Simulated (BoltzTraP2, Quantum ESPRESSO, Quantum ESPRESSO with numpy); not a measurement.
# Strain and the band edges of NaCl, part 2 of 2

Aim: how do the band edges of NaCl move and split under small strains?

Quantum ESPRESSO 7.5; DFT PBE, scalar-relativistic, plane waves, PseudoDojo norm-conserving pseudopotentials.

So far. Step 10 (Ground state of the strained cell: along z, -1 %): The run ends at a pressure of 1.37 GPa.

The database entry behind the starting cell differs from later determinations by our own check (an axis about 0.4 % short against later determinations), so it need not match the best structure at ambient conditions.

## Step 11: Strained cell: along z, -1 %

File bands.in:

```
 &control
  verbosity = 'high'
    calculation='bands',
    prefix='x',
    outdir='./tmp',
    pseudo_dir='./pseudo',
 /
 &system
  nbnd = 16
    ibrav=0,
    nat=2,
    ntyp=2,
    ecutwfc=88.0,
    occupations='fixed',
 /
 &electrons
  diago_full_acc = .true.
  diago_thr_init = 1.0d-9
    conv_thr=1.0d-10,
    mixing_beta=0.7,
    electron_maxstep=100,
 /
ATOMIC_SPECIES
 Na     22.9898  Na.upf
 Cl     35.4500  Cl.upf
CELL_PARAMETERS angstrom
     0.000000000    2.810000000    2.781900000
     2.810000000    0.000000000    2.781900000
     2.810000000    2.810000000    0.000000000
ATOMIC_POSITIONS crystal
 Na     0.000000000   0.000000000   0.000000000
 Cl     0.500000000   0.500000000   0.500000000
K_POINTS crystal
 2
   0.000000000  0.000000000  0.000000000 1
   0.000000000  0.000000000  0.000000000 1
```

Command:

```console
OMP_NUM_THREADS=1 mpirun -n 8 pw.x -nk 8 -in bands.in > bands.out
```

What it wrote:

```text
[banner, memory and clock lines left out]
Program PWSCF v.7.5

     Atomic positions and unit cell read from directory:
     ./tmp/x.save/

     Message from routine setup:
     using ibrav=0 with symmetry is DISCOURAGED, use correct ibrav instead

     Message from routine divide_et_impera:
     suboptimal parallelization: some nodes have no k-points

     G-vector sticks info

     bravais-lattice index     =            0
     lattice parameter (alat)  =       7.4722  a.u.
     unit-cell volume          =     296.4700 (a.u.)^3
     number of atoms/cell      =            2
[...]
Band Structure Calculation
     Davidson diagonalization with overlap

     Computing kpt #:     1  of     1 on this pool

     ethr =  1.00E-09,  avg # of iterations = 29.0

     End of band structure calculation

          k = 0.0000 0.0000 0.0000 (  4135 PWs)   bands (ev):

   -47.6630 -19.5885 -19.5885 -19.5872 -11.4851   1.2132   1.2213   1.2213
     6.4081  12.2649  12.2649  12.3404  14.3342  14.4519  16.2048  18.4663

          k = 0.0000 0.0000 0.0000 (  4135 PWs)   bands (ev):

   -47.6630 -19.5885 -19.5885 -19.5872 -11.4851   1.2132   1.2213   1.2213
     6.4081  12.2649  12.2649  12.3404  14.3342  14.4519  16.2048  18.4663

     XML data file, pseudopotentials, collected wavefunctions
```

It took 1.2 s on 8 MPI ranks of Arm Neoverse V2, shared host; peak memory 0.39 GiB; 9.2 s of CPU time.

From the highest filled level of the list; bands 1 to 8 are filled. Levels at the listed points:

```csv
k1,k2,k3,band 6 (eV),band 7 (eV),band 8 (eV),band 9 (eV),band 10 (eV),band 11 (eV)
0,0,0,-0.0081,0,0,5.187,11.04,11.04
0,0,0,-0.0081,0,0,5.187,11.04,11.04
```

## Step 12: Ground state of the strained cell: shear along [111], +1 %

A shear along [111] gives the trigonal potential and C44.

The cell differs from the one that the last finished run ended in (a 3.954 → 4.014 Å, b 3.954 → 4.014 Å, c 3.974 → 4.014 Å, α 59.8 → 58.7°, β 59.8 → 58.7°, γ 60.3 → 58.7°).

File scf.in:

```
 &control
    calculation='scf',
    prefix='x',
    outdir='./tmp',
    pseudo_dir='./pseudo',
    tprnfor=.true.,
    tstress=.true.,
 /
 &system
    ibrav=0,
    nat=2,
    ntyp=2,
    ecutwfc=88.0,
    occupations='fixed',
    nbnd=10,
 /
 &electrons
    conv_thr=1.0d-10,
    mixing_beta=0.7,
    electron_maxstep=100,
 /
ATOMIC_SPECIES
 Na     22.9898  Na.upf
 Cl     35.4500  Cl.upf
CELL_PARAMETERS angstrom
     0.056200000    2.838100000    2.838100000
     2.838100000    0.056200000    2.838100000
     2.838100000    2.838100000    0.056200000
ATOMIC_POSITIONS crystal
 Na     0.000000000   0.000000000   0.000000000
 Cl     0.500000000   0.500000000   0.500000000
K_POINTS automatic
 6 6 6 0 0 0
```

Command:

```console
OMP_NUM_THREADS=1 mpirun -n 8 pw.x -nk 8 -in scf.in > scf.out
```

What it wrote:

```text
[banner, memory and clock lines left out]
Program PWSCF v.7.5

     Message from routine setup:
     using ibrav=0 with symmetry is DISCOURAGED, use correct ibrav instead

     G-vector sticks info

     bravais-lattice index     =            0
     lattice parameter (alat)  =       7.5855  a.u.
     unit-cell volume          =     299.3754 (a.u.)^3
     number of atoms/cell      =            2
     number of atomic types    =            2
     number of electrons       =        16.00
[...]
atom    2 type  2   force =    -0.00000000    0.00000000   -0.00000000

     Total force =     0.000000     Total SCF correction =     0.000000

     Computing stress (Cartesian axis) and pressure

          total   stress  (Ry/bohr**3)                   (kbar)     P=       10.75
   0.00007305  -0.00001787  -0.00001787           10.75       -2.63       -2.63
  -0.00001787   0.00007305  -0.00001787           -2.63       10.75       -2.63
  -0.00001787  -0.00001787   0.00007305           -2.63       -2.63       10.75

     XML data file, charge density, pseudopotentials, collected wavefunctions
[key lines of the parts left out:]
!    total energy              =    -124.49245236 Ry
convergence has been achieved in   9 iterations
```

The job ended after 3.7 s (8 MPI ranks; peak memory 0.39 GiB).

The run ends at a pressure of 1.07 GPa.

## Step 13: Strained cell: shear along [111], +1 %

Edit bands.in of step 11 so:

```diff
@@ -26,5 +26,5 @@
 CELL_PARAMETERS angstrom
-     0.000000000    2.810000000    2.781900000
-     2.810000000    0.000000000    2.781900000
-     2.810000000    2.810000000    0.000000000
+     0.056200000    2.838100000    2.838100000
+     2.838100000    0.056200000    2.838100000
+     2.838100000    2.838100000    0.056200000
 ATOMIC_POSITIONS crystal
```

Command:

```console
OMP_NUM_THREADS=1 mpirun -n 8 pw.x -nk 8 -in bands.in > bands.out
```

What it wrote:

```text
[banner, memory and clock lines left out]
Program PWSCF v.7.5

     Atomic positions and unit cell read from directory:
     ./tmp/x.save/

     Message from routine setup:
     using ibrav=0 with symmetry is DISCOURAGED, use correct ibrav instead

     Message from routine divide_et_impera:
     suboptimal parallelization: some nodes have no k-points

     G-vector sticks info

     bravais-lattice index     =            0
     lattice parameter (alat)  =       7.5855  a.u.
     unit-cell volume          =     299.3754 (a.u.)^3
     number of atoms/cell      =            2
[...]
Band Structure Calculation
     Davidson diagonalization with overlap

     Computing kpt #:     1  of     1 on this pool

     ethr =  1.00E-09,  avg # of iterations = 29.0

     End of band structure calculation

          k = 0.0000 0.0000 0.0000 (  4147 PWs)   bands (ev):

   -47.7590 -19.6849 -19.6849 -19.6802 -11.5361   1.0689   1.1849   1.1849
     6.2905  11.9474  12.3441  12.3441  14.3051  14.3051  16.0815  18.2289

          k = 0.0000 0.0000 0.0000 (  4147 PWs)   bands (ev):

   -47.7590 -19.6849 -19.6849 -19.6802 -11.5361   1.0689   1.1849   1.1849
     6.2905  11.9474  12.3441  12.3441  14.3051  14.3051  16.0815  18.2289

     XML data file, pseudopotentials, collected wavefunctions
```

It took 1.2 s on 8 MPI ranks; peak memory 0.39 GiB; 8.9 s of CPU time.

From the highest filled level of the list; bands 1 to 8 are filled. Levels at the listed points:

```csv
k1,k2,k3,band 6 (eV),band 7 (eV),band 8 (eV),band 9 (eV),band 10 (eV),band 11 (eV)
0,0,0,-0.116,0,0,5.106,10.76,11.16
0,0,0,-0.116,0,0,5.106,10.76,11.16
```

## Step 14: Ground state of the strained cell: shear along [111], -1 %

The opposite sign, so that central differences cancel the even orders.

The cell differs from the one that the last finished run ended in (a 4.014 → 3.935 Å, b 4.014 → 3.935 Å, c 4.014 → 3.935 Å, α 58.7 → 61.3°, β 58.7 → 61.3°, γ 58.7 → 61.3°).

Edit scf.in of step 12 so:

```diff
@@ -25,5 +25,5 @@
 CELL_PARAMETERS angstrom
-     0.056200000    2.838100000    2.838100000
-     2.838100000    0.056200000    2.838100000
-     2.838100000    2.838100000    0.056200000
+    -0.056200000    2.781900000    2.781900000
+     2.781900000   -0.056200000    2.781900000
+     2.781900000    2.781900000   -0.056200000
 ATOMIC_POSITIONS crystal
```

Command:

```console
OMP_NUM_THREADS=1 mpirun -n 8 pw.x -nk 8 -in scf.in > scf.out
```

What it wrote:

```text
[banner, memory and clock lines left out]
Program PWSCF v.7.5

     Message from routine setup:
     using ibrav=0 with symmetry is DISCOURAGED, use correct ibrav instead

     G-vector sticks info

     bravais-lattice index     =            0
     lattice parameter (alat)  =       7.4353  a.u.
     unit-cell volume          =     299.3742 (a.u.)^3
     number of atoms/cell      =            2
     number of atomic types    =            2
     number of electrons       =        16.00
[...]
atom    2 type  2   force =     0.00000000    0.00000000    0.00000000

     Total force =     0.000000     Total SCF correction =     0.000000

     Computing stress (Cartesian axis) and pressure

          total   stress  (Ry/bohr**3)                   (kbar)     P=       10.74
   0.00007304   0.00001629   0.00001629           10.74        2.40        2.40
   0.00001629   0.00007304   0.00001629            2.40       10.74        2.40
   0.00001629   0.00001629   0.00007304            2.40        2.40       10.74

     XML data file, charge density, pseudopotentials, collected wavefunctions
[key lines of the parts left out:]
!    total energy              =    -124.49245965 Ry
convergence has been achieved in   9 iterations
```

The job ended after 3.7 s (8 MPI ranks; peak memory 0.39 GiB; 28 s of CPU time).

The run ends at a pressure of 1.07 GPa.

## Step 15: Strained cell: shear along [111], -1 %

Edit bands.in of step 13 so:

```diff
@@ -26,5 +26,5 @@
 CELL_PARAMETERS angstrom
-     0.056200000    2.838100000    2.838100000
-     2.838100000    0.056200000    2.838100000
-     2.838100000    2.838100000    0.056200000
+    -0.056200000    2.781900000    2.781900000
+     2.781900000   -0.056200000    2.781900000
+     2.781900000    2.781900000   -0.056200000
 ATOMIC_POSITIONS crystal
```

Command:

```console
OMP_NUM_THREADS=1 mpirun -n 8 pw.x -nk 8 -in bands.in > bands.out
```

What it wrote:

```text
[banner, memory and clock lines left out]
Program PWSCF v.7.5

     Atomic positions and unit cell read from directory:
     ./tmp/x.save/

     Message from routine setup:
     using ibrav=0 with symmetry is DISCOURAGED, use correct ibrav instead

     Message from routine divide_et_impera:
     suboptimal parallelization: some nodes have no k-points

     G-vector sticks info

     bravais-lattice index     =            0
     lattice parameter (alat)  =       7.4353  a.u.
     unit-cell volume          =     299.3742 (a.u.)^3
     number of atoms/cell      =            2
[...]
Band Structure Calculation
     Davidson diagonalization with overlap

     Computing kpt #:     1  of     1 on this pool

     ethr =  1.00E-09,  avg # of iterations = 29.0

     End of band structure calculation

          k = 0.0000 0.0000 0.0000 (  4169 PWs)   bands (ev):

   -47.7589 -19.6862 -19.6818 -19.6818 -11.5361   1.1100   1.1100   1.2185
     6.2910  12.0717  12.0717  12.4920  14.3053  14.3053  16.0829  18.2912

          k = 0.0000 0.0000 0.0000 (  4169 PWs)   bands (ev):

   -47.7589 -19.6862 -19.6818 -19.6818 -11.5361   1.1100   1.1100   1.2185
     6.2910  12.0717  12.0717  12.4920  14.3053  14.3053  16.0829  18.2912

     XML data file, pseudopotentials, collected wavefunctions
```

Run time: 1.2 s. Hardware: 8 MPI ranks; peak memory 0.39 GiB; 9 s of CPU time.

From the highest filled level of the list; bands 1 to 8 are filled. Levels at the listed points:

```csv
k1,k2,k3,band 6 (eV),band 7 (eV),band 8 (eV),band 9 (eV),band 10 (eV),band 11 (eV)
0,0,0,-0.1084,-0.1084,0,5.073,10.85,10.85
0,0,0,-0.1084,-0.1084,0,5.073,10.85,10.85
```

## Step 16: Deformation potentials

Levels of different cells share no zero. Differences between bands need none; single edges are taken against the potential at the nuclei and a deep semicore band.

This step: DFT PBE, scalar-relativistic, plane waves, PseudoDojo norm-conserving pseudopotentials (Quantum ESPRESSO with numpy post-processing).

Numbers from this step:

| Item | Value |
| --- | --- |
| bulk modulus | 28.6 GPa |
| conduction volume potential | -2.027 eV, from the deepest semicore band |
| valence volume potential | 1.892 eV, from the deepest semicore band |
| C11 | 58.6 GPa |
| C12 | 13.6 GPa |
| C44 | 12.6 GPa |
| shear deformation potential b | 0.264 eV (Bir-Pikus, valence band at Γ) |
| shear deformation potential d | -2.16 eV (Bir-Pikus, valence band at Γ) |
| effective acoustic potentials | 2.03, 3.3 eV, electrons and holes, as the scattering model takes them: the volume part, with a shear part where a uniaxial potential or b and d were obtained; below cubic symmetry the r.m.s. over the strain directions that were run, each counted once |
| volume deformation potential of the gap | -3.919 eV, dE_gap/dlnV |
| pressure coefficient of the gap | 137.1 meV/GPa |

Central differences at +-0.01; hydro per unit volume strain; trig: xy = yz = xz; mean over a degenerate set; potential at the nuclei: smooth potential under a Gaussian of 0.2 Å, mean over atoms; neither reference gives absolute potentials. Deformation, by row:

```csv
strain,band,point,kx (Å⁻¹),ky (Å⁻¹),kz (Å⁻¹),"dE/d(strain), from the electrostatic potential at the nuclei (eV)",the same from the deepest semicore band (eV),lowest branch less the mean (eV),highest branch less the mean (eV)
hydro,conduction,Γ,0,0,0,-3.181,-2.027,-,-
hydro,valence,Γ,0,0,0,0.738,1.892,0,0
zz,conduction,Γ,0,0,0,-3.176,-2.023,-,-
zz,valence,Γ,0,0,0,0.74,1.893,-0.264,0.529
trig,conduction,Γ,0,0,0,-0.021,-0.017,-,-
trig,valence,Γ,0,0,0,0.005,0.01,-7.482,3.741
```

One per cent more volume, by uniform scaling, moves the gap of 5.15 eV by -39 meV.

## Step 17: What came out

```
bulk modulus                            : 28.6 GPa
conduction volume potential             : -2.027 eV, from the deepest semicore band
valence volume potential                : 1.892 eV, from the deepest semicore band
C11                                     : 58.6 GPa
C12                                     : 13.6 GPa
C44                                     : 12.6 GPa
shear deformation potential b           : 0.264 eV (Bir-Pikus, valence band at Γ)
shear deformation potential d           : -2.16 eV (Bir-Pikus, valence band at Γ)
effective acoustic potentials           : 2.03, 3.3 eV, electrons and holes, as the scattering model takes them: the volume part, with a shear part where a uniaxial potential or b and d were obtained; below cubic symmetry the r.m.s. over the strain directions that were run, each counted once
volume deformation potential of the gap : -3.919 eV, dE_gap/dlnV
pressure coefficient of the gap         : 137.1 meV/GPa
```

The gap changes by -3.92 eV per unit of uniform volume strain, and by 137 meV per GPa of hydrostatic pressure. Uniform shrinking of the cell opens the gap. Differences between bands need no reference. Shifts of a single edge depend on the reference, and neither one used here is absolute. Without spin–orbit coupling the valence top is threefold; the coupling would split off one band and change the heavy-hole masses.

[Launcher and loader lines and one remark on files are left out of these logs.]

[Logs are printed without paths, hosts, clocks, repeated set-up lines and the standing remarks that a program may print on its own settings, such as how far it seeks lower states.]

[Hosts, paths, dates, database ids (printed as entryN), source tags and the programs' standing remarks are cut or masked in the printed files.]
